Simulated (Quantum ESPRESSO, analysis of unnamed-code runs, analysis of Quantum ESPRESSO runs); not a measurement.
## Cd vacancy in CdTe: charge-transition level against experiment (Quantum ESPRESSO)

How near does this set-up come to the measured charge-transition level? Subject: Cd vacancy in CdTe. Set-up: PBE, GBRV 1.5 PBE, 32-site cell, PBE lattice, k: the single point 1/4 1/4 1/4 then 2x2x2 shifted, no relaxation, dielectric constants 7.1 and 10.2 (handbook). The model is a cell of 32 host atoms with 1 Cd taken out. The level is the Fermi energy at which two charge states have equal formation energy, after a correction for the images of the charge.

**The experiment.** (-1/-2) level above the valence-band top (the two values quoted disagree): 0.23 eV, by admittance spectroscopy (quoted in “First-principles calculation of band offsets, optical bowings, and defects in CdS, CdSe, CdTe, and their alloys”, 2000, Su-Huai Wei, S. B. Zhang, and Alex Zunger, quoting earlier work (1998)). The runs below try to reproduce this.

Method: Quantum ESPRESSO plane-wave DFT, PBE, GBRV 1.5 PBE potentials; single point of a defect supercell, in Quantum ESPRESSO 7.5.

## 1. The structure

The cell holds 31 atoms: 15 Cd and 16 Te. Cell: a = 11.483 Å, b = 11.483 Å, c = 11.483 Å, α = 109.5°, β = 109.5°, γ = 109.5°. It derives from CdTe (space group F-43m). Nearest the centre at fractional (0.250, 0.500, 0.250): Te21 at 2.87 Å, Te27 at 2.87 Å, Te22 at 2.87 Å, Te18 at 2.87 Å, Cd11 at 4.69 Å, Cd1 at 4.69 Å, Cd10 at 4.69 Å, Cd2 at 4.69 Å. The cell carries charge −1.

The host's primitive cell comes from a first run (Quantum ESPRESSO plane-wave DFT, PBE, GBRV 1.5 PBE potentials; relaxation of cell and atoms of a defect-free cell): vectors of 4.688, 4.688 and 4.688 Å. That is 36.43 Å³ an atom, 7.1 % over the diffraction cell's volume. The supercell is built on it.

## 2. Single point on the structure as built, charge −1

The atoms are left on the sites where they were put, and the energy is taken there.

The input, pw.in:

```
&CONTROL
  calculation = 'scf'
  prefix = 'pwscf'
  outdir = './tmp'
  pseudo_dir = './pseudo'
  tprnfor = .true.
  disk_io = 'low'
/
&SYSTEM
  ibrav = 0
  nat = 31
  ntyp = 2
  ecutwfc = 45
  ecutrho = 360
  nbnd = 143
  occupations = 'smearing'
  smearing = 'fd'
  degauss = 0.00073499
  nspin = 2
  starting_magnetization(1) = 0.0417
  starting_magnetization(2) = 0.0833
  tot_magnetization = 1
  tot_charge = -1
  nosym = .true.
/
&ELECTRONS
  conv_thr = 3d-08
  electron_maxstep = 100
  mixing_beta = 0.3
/
ATOMIC_SPECIES
Cd   112.4140 cd_pbe_v1.uspp.F.UPF
Te   127.6000 te_pbe_v1.uspp.F.UPF
CELL_PARAMETERS angstrom
  -6.6299189394    6.6299189394   -6.6299189394
   6.6299189394    6.6299189394    6.6299189394
   6.6299189394   -6.6299189394   -6.6299189394
ATOMIC_POSITIONS crystal
Cd     0.0000000000    0.0000000000    0.0000000000
Cd     0.0000000000    0.2500000000    0.7500000000
Cd     0.0000000000    0.5000000000    0.5000000000
Cd     0.0000000000    0.7500000000    0.2500000000
Cd     0.2500000000    0.0000000000    0.7500000000
Cd     0.2500000000    0.2500000000    0.5000000000
Cd     0.2500000000    0.7500000000    0.0000000000
Cd     0.5000000000    0.0000000000    0.5000000000
Cd     0.5000000000    0.2500000000    0.2500000000
Cd     0.5000000000    0.5000000000    0.0000000000
Cd     0.5000000000    0.7500000000    0.7500000000
Cd     0.7500000000    0.0000000000    0.2500000000
Cd     0.7500000000    0.2500000000    0.0000000000
Cd     0.7500000000    0.5000000000    0.7500000000
Cd     0.7500000000    0.7500000000    0.5000000000
Te     0.0000000000    0.0000000000    0.7500000000
Te     0.0000000000    0.2500000000    0.5000000000
Te     0.0000000000    0.5000000000    0.2500000000
Te     0.0000000000    0.7500000000    0.0000000000
Te     0.2500000000    0.0000000000    0.5000000000
Te     0.2500000000    0.2500000000    0.2500000000
Te     0.2500000000    0.5000000000    0.0000000000
Te     0.2500000000    0.7500000000    0.7500000000
Te     0.5000000000    0.0000000000    0.2500000000
Te     0.5000000000    0.2500000000    0.0000000000
Te     0.5000000000    0.5000000000    0.7500000000
Te     0.5000000000    0.7500000000    0.5000000000
Te     0.7500000000    0.0000000000    0.0000000000
Te     0.7500000000    0.2500000000    0.7500000000
Te     0.7500000000    0.5000000000    0.5000000000
Te     0.7500000000    0.7500000000    0.2500000000
K_POINTS crystal
1
0.25 0.25 0.25 1.0
```

Run with:

```sh
$ OMP_NUM_THREADS=1 mpirun -n 4 pw.x -in pw.in > pw.out
```

The program printed:

```text
This program is part of the open-source Quantum ESPRESSO suite
     for quantum simulation of materials; please cite
         "P. Giannozzi et al., J. Phys.:Condens. Matter 21 395502 (2009);
         "P. Giannozzi et al., J. Phys.:Condens. Matter 29 465901 (2017);
         "P. Giannozzi et al., J. Chem. Phys. 152 154105 (2020);
          URL
     in publications or presentations arising from this work. More details at

     Subspace diagonalization in iterative solution of the eigenvalue problem:
     a serial algorithm will be used

     --------------------
     sticks:   dense  smooth     PW     G-vecs:    dense   smooth      PW
     Min        3177    1590    421               226720    80267   11028
     Max        3179    1591    422               226722    80269   11030
     Sum       12713    6363   1685               906883   321073   44115

     Using Slab Decomposition

     bravais-lattice index     =            0
     lattice parameter (alat)  =      21.7004  a.u.
     unit-cell volume          =    7866.4946 (a.u.)^3
     number of atoms/cell      =           31
     number of atomic types    =            2
     number of electrons       =       277.00 (up: 139.00, down: 138.00)
     number of Kohn-Sham states=          143
     kinetic-energy cutoff     =      45.0000  Ry
     charge density cutoff     =     360.0000  Ry
     scf convergence threshold =      3.0E-08
     mixing beta               =       0.3000
     number of iterations used =            8  plain     mixing
     Exchange-correlation= SLA  PW   PBE  PBE
                           (   1   4   3   4   0   0   0)

     celldm(1)=  21.700399  celldm(2)=   0.000000  celldm(3)=   0.000000
     celldm(4)=   0.000000  celldm(5)=   0.000000  celldm(6)=   0.000000

     crystal axes: (cart. coord. in units of alat)
               a(1) = (  -0.577350   0.577350  -0.577350 )
               a(2) = (   0.577350   0.577350   0.577350 )
               a(3) = (   0.577350  -0.577350  -0.577350 )

     reciprocal axes: (cart. coord. in units 2 pi/alat)
               b(1) = (  0.000000  0.866025 -0.866025 )
               b(2) = (  0.866025  0.866025 -0.000000 )
               b(3) = (  0.866025  0.000000 -0.866025 )

     PseudoPot. # 1 for Cd read from file:
     cd_pbe_v1.uspp.F.UPF
     Pseudo is Ultrasoft + core correction, Zval = 12.0
     Generated by new atomic code, or converted to UPF format
     Using radial grid of  889 points,  6 beta functions with:
                l(1) =   0
                l(2) =   0
                l(3) =   1
                l(4) =   1
                l(5) =   2
                l(6) =   2
     Q(r) pseudized with  6 coefficients,  rinner =    1.000   1.000   1.000
                                                       1.000   1.000

     PseudoPot. # 2 for Te read from file:
     te_pbe_v1.uspp.F.UPF
     Pseudo is Ultrasoft + core correction, Zval =  6.0
     Generated by new atomic code, or converted to UPF format
     Using radial grid of  891 points,  5 beta functions with:
                l(1) =   0
                l(2) =   0
                l(3) =   1
                l(4) =   1
                l(5) =   2
     Q(r) pseudized with  6 coefficients,  rinner =    1.800   1.800   1.800
                                                       1.800   1.800

     atomic species   valence    mass     pseudopotential
     Cd               12.00   112.41400     Cd( 1.00)
     Te                6.00   127.60000     Te( 1.00)

     Starting magnetic structure
     atomic species   magnetization
     Cd              0.042
     Te              0.083

     No symmetry found

   Cartesian axes

     site n.     atom                  positions (alat units)
         1        Cd     tau(   1) = (   0.0000000   0.0000000   0.0000000  )
         2        Cd     tau(   2) = (   0.5773503  -0.2886751  -0.2886751  )
         3        Cd     tau(   3) = (   0.5773503   0.0000000   0.0000000  )
         4        Cd     tau(   4) = (   0.5773503   0.2886751   0.2886751  )
         5        Cd     tau(   5) = (   0.2886751  -0.2886751  -0.5773503  )
         6        Cd     tau(   6) = (   0.2886751   0.0000000  -0.2886751  )
         7        Cd     tau(   7) = (   0.2886751   0.5773503   0.2886751  )
         8        Cd     tau(   8) = (   0.0000000   0.0000000  -0.5773503  )
         9        Cd     tau(   9) = (   0.0000000   0.2886751  -0.2886751  )
        10        Cd     tau(  10) = (   0.0000000   0.5773503   0.0000000  )
        11        Cd     tau(  11) = (   0.5773503   0.2886751  -0.2886751  )
        12        Cd     tau(  12) = (  -0.2886751   0.2886751  -0.5773503  )
        13        Cd     tau(  13) = (  -0.2886751   0.5773503  -0.2886751  )
        14        Cd     tau(  14) = (   0.2886751   0.2886751  -0.5773503  )
        15        Cd     tau(  15) = (   0.2886751   0.5773503  -0.2886751  )
        16        Te     tau(  16) = (   0.4330127  -0.4330127  -0.4330127  )
        17        Te     tau(  17) = (   0.4330127  -0.1443376  -0.1443376  )
        18        Te     tau(  18) = (   0.4330127   0.1443376   0.1443376  )
        19        Te     tau(  19) = (   0.4330127   0.4330127   0.4330127  )
        20        Te     tau(  20) = (   0.1443376  -0.1443376  -0.4330127  )
[...]
total energy              =   -2145.36770638 Ry
     estimated scf accuracy    <       0.00000444 Ry

     total magnetization       =     1.00 Bohr mag/cell
     absolute magnetization    =     1.05 Bohr mag/cell

     iteration # 15     ecut=    45.00 Ry     beta= 0.30
     Davidson diagonalization with overlap
     ethr =  1.60E-09,  avg # of iterations =  4.0

     negative rho (up, down):  1.660E-01 1.659E-01

     total energy              =   -2145.36770825 Ry
     estimated scf accuracy    <       0.00000181 Ry

     total magnetization       =     1.00 Bohr mag/cell
     absolute magnetization    =     1.05 Bohr mag/cell

     iteration # 16     ecut=    45.00 Ry     beta= 0.30
     Davidson diagonalization with overlap
     ethr =  6.53E-10,  avg # of iterations =  3.5

     negative rho (up, down):  1.660E-01 1.659E-01

     total energy              =   -2145.36770837 Ry
     estimated scf accuracy    <       0.00000204 Ry

     total magnetization       =     1.00 Bohr mag/cell
     absolute magnetization    =     1.05 Bohr mag/cell

     iteration # 17     ecut=    45.00 Ry     beta= 0.30
     Davidson diagonalization with overlap
     ethr =  6.53E-10,  avg # of iterations =  1.5

     negative rho (up, down):  1.660E-01 1.659E-01

     total energy              =   -2145.36770856 Ry
     estimated scf accuracy    <       0.00000007 Ry

     total magnetization       =     1.00 Bohr mag/cell
     absolute magnetization    =     1.05 Bohr mag/cell

     iteration # 18     ecut=    45.00 Ry     beta= 0.30
     Davidson diagonalization with overlap
     ethr =  2.53E-11,  avg # of iterations =  6.5

     negative rho (up, down):  1.660E-01 1.659E-01

     Magnetic moment per site  (integrated on atomic sphere of radius R)
     atom   1 (R=0.103)  charge= 10.3154  magn=  0.0019
     atom   2 (R=0.103)  charge= 10.3152  magn=  0.0019
     atom   3 (R=0.103)  charge= 10.3154  magn=  0.0019
     atom   4 (R=0.103)  charge= 10.3152  magn=  0.0019
     atom   5 (R=0.103)  charge= 10.3167  magn=  0.0019
     atom   6 (R=0.103)  charge= 10.3152  magn=  0.0019
     atom   7 (R=0.103)  charge= 10.3152  magn=  0.0019
     atom   8 (R=0.103)  charge= 10.3154  magn=  0.0019
     atom   9 (R=0.103)  charge= 10.3152  magn=  0.0019
     atom  10 (R=0.103)  charge= 10.3154  magn=  0.0019
[...]
atom  27 (R=0.103)  charge=  3.5706  magn=  0.0958
     atom  28 (R=0.103)  charge=  3.6152  magn=  0.0135
     atom  29 (R=0.103)  charge=  3.6152  magn=  0.0135
     atom  30 (R=0.103)  charge=  3.6152  magn=  0.0135
     atom  31 (R=0.103)  charge=  3.6152  magn=  0.0135

     End of self-consistent calculation

 ------ SPIN UP ------------

          k = 0.4330 0.4330-0.4330 ( 40140 PWs)   bands (ev):

    -6.6297  -6.6297  -6.6297  -6.5315  -6.4259  -6.4259  -6.4259  -6.4256
    -6.4256  -6.4256  -6.4256  -6.4256  -6.0018  -5.9431  -5.9427  -5.9427
    -3.9992  -3.9992  -3.9992  -3.9988  -3.9988  -3.9789  -3.9789  -3.9789
    -3.9663  -3.9346  -3.9346  -3.9346  -3.9324  -3.9324  -3.9281  -3.9281
    -3.9280  -3.9222  -3.9222  -3.9222  -3.9221  -3.9221  -3.9221  -3.8985
    -3.8933  -3.8933  -3.8932  -3.8892  -3.8892  -3.8585  -3.8585  -3.8585
    -3.8577  -3.8577  -3.8577  -3.8360  -3.8360  -3.8360  -3.8140  -3.8045
    -3.8044  -3.8044  -3.7982  -3.7972  -3.7972  -3.7970  -3.7970  -3.7970
    -3.7941  -3.7941  -3.7940  -3.7679  -3.7679  -3.7678  -3.7669  -3.7669
    -3.7666  -3.7666  -3.7666  -3.7666  -3.7641  -3.7641  -3.7641  -3.4852
[...]
3.9843   3.9846   3.9847   5.9424   5.9424   5.9424   6.2162

 ------ SPIN DOWN ----------

          k = 0.4330 0.4330-0.4330 ( 40140 PWs)   bands (ev):

[...]
0.2812   0.2815   0.2815   0.3369   0.3369   0.3369   1.1629   1.5362
     1.5362   1.5362   2.0150   2.1905   2.1905   2.1905   2.1949   2.1950
     2.1950   2.2847   2.2847   2.4021   2.4021   2.4021   2.7888   2.7957
     2.7957   2.7958   2.8704   2.8704   2.9571   2.9571   2.9571   3.2512
     3.3077   3.3077   3.3078   3.6912   3.6912   3.7007   3.7007   3.7007
     4.1077   4.1077   4.1078   5.9573   5.9573   5.9573   6.2333

     the spin up/dw Fermi energies are     4.7004    4.1146 ev

!    total energy              =   -2145.36770865 Ry
     estimated scf accuracy    <       0.00000002 Ry
     smearing contrib. (-TS)   =      -0.00140349 Ry
     internal energy E=F+TS    =   -2145.36630516 Ry

     The total energy is F=E-TS. E is the sum of the following terms:
     one-electron contribution =    -796.38381896 Ry
     hartree contribution      =     580.69429017 Ry
     xc contribution           =    -821.96930199 Ry
     ewald contribution        =   -1107.70747438 Ry

     total magnetization       =     1.00 Bohr mag/cell
     absolute magnetization    =     1.05 Bohr mag/cell

     convergence has been achieved in  18 iterations

     negative rho (up, down):  1.660E-01 1.659E-01

     Forces acting on atoms (cartesian axes, Ry/au):

     atom    1 type  1   force =     0.00505564    0.00506761   -0.00761357
     atom    2 type  1   force =     0.00510811    0.00765795   -0.00510042
     atom    3 type  1   force =    -0.00506074    0.00505173    0.00762007
     atom    4 type  1   force =    -0.00508228   -0.00762104   -0.00506379
     atom    5 type  1   force =     0.00000193    0.00000269   -0.00000105
     atom    6 type  1   force =    -0.00761386    0.00507613    0.00505935
     atom    7 type  1   force =    -0.00765503   -0.00511065   -0.00510680
     atom    8 type  1   force =    -0.00507330   -0.00505882   -0.00761763
     atom    9 type  1   force =     0.00507641   -0.00760651    0.00507042
     atom   10 type  1   force =     0.00510595   -0.00509959    0.00764353
[...]
atom   27 type  2   force =    -0.00138805   -0.00138493    0.00138684
     atom   28 type  2   force =     0.00109243   -0.00162962   -0.00109281
     atom   29 type  2   force =     0.00109040    0.00109536    0.00163273
     atom   30 type  2   force =     0.00109266   -0.00109177   -0.00163007
     atom   31 type  2   force =     0.00109236    0.00163468    0.00109643

     Total force =     0.037416     Total SCF correction =     0.000430

=------------------------------------------------------------------------------=
   JOB DONE.
=------------------------------------------------------------------------------=
```

Run time: 5.7 min. Hardware: 4 MPI ranks of Arm Neoverse V1, shared host; peak memory 4.3 GiB.

The run converged, but on settings that a careful run would not use, so its numbers are not the defect's.

[end of part 1 of 4]

[Logs are printed without paths, hosts, clocks, repeated set-up lines and the standing remarks that a program may print on its own settings, such as how far it seeks lower states.]

[Hosts, paths, dates, database ids (printed as entryN), source tags and the programs' standing remarks are cut or masked in the printed files.]

[For some hosts the program warned that the k-mesh of the response run may be too coarse for force constants and the static dielectric constant; such warnings are not shown here.]
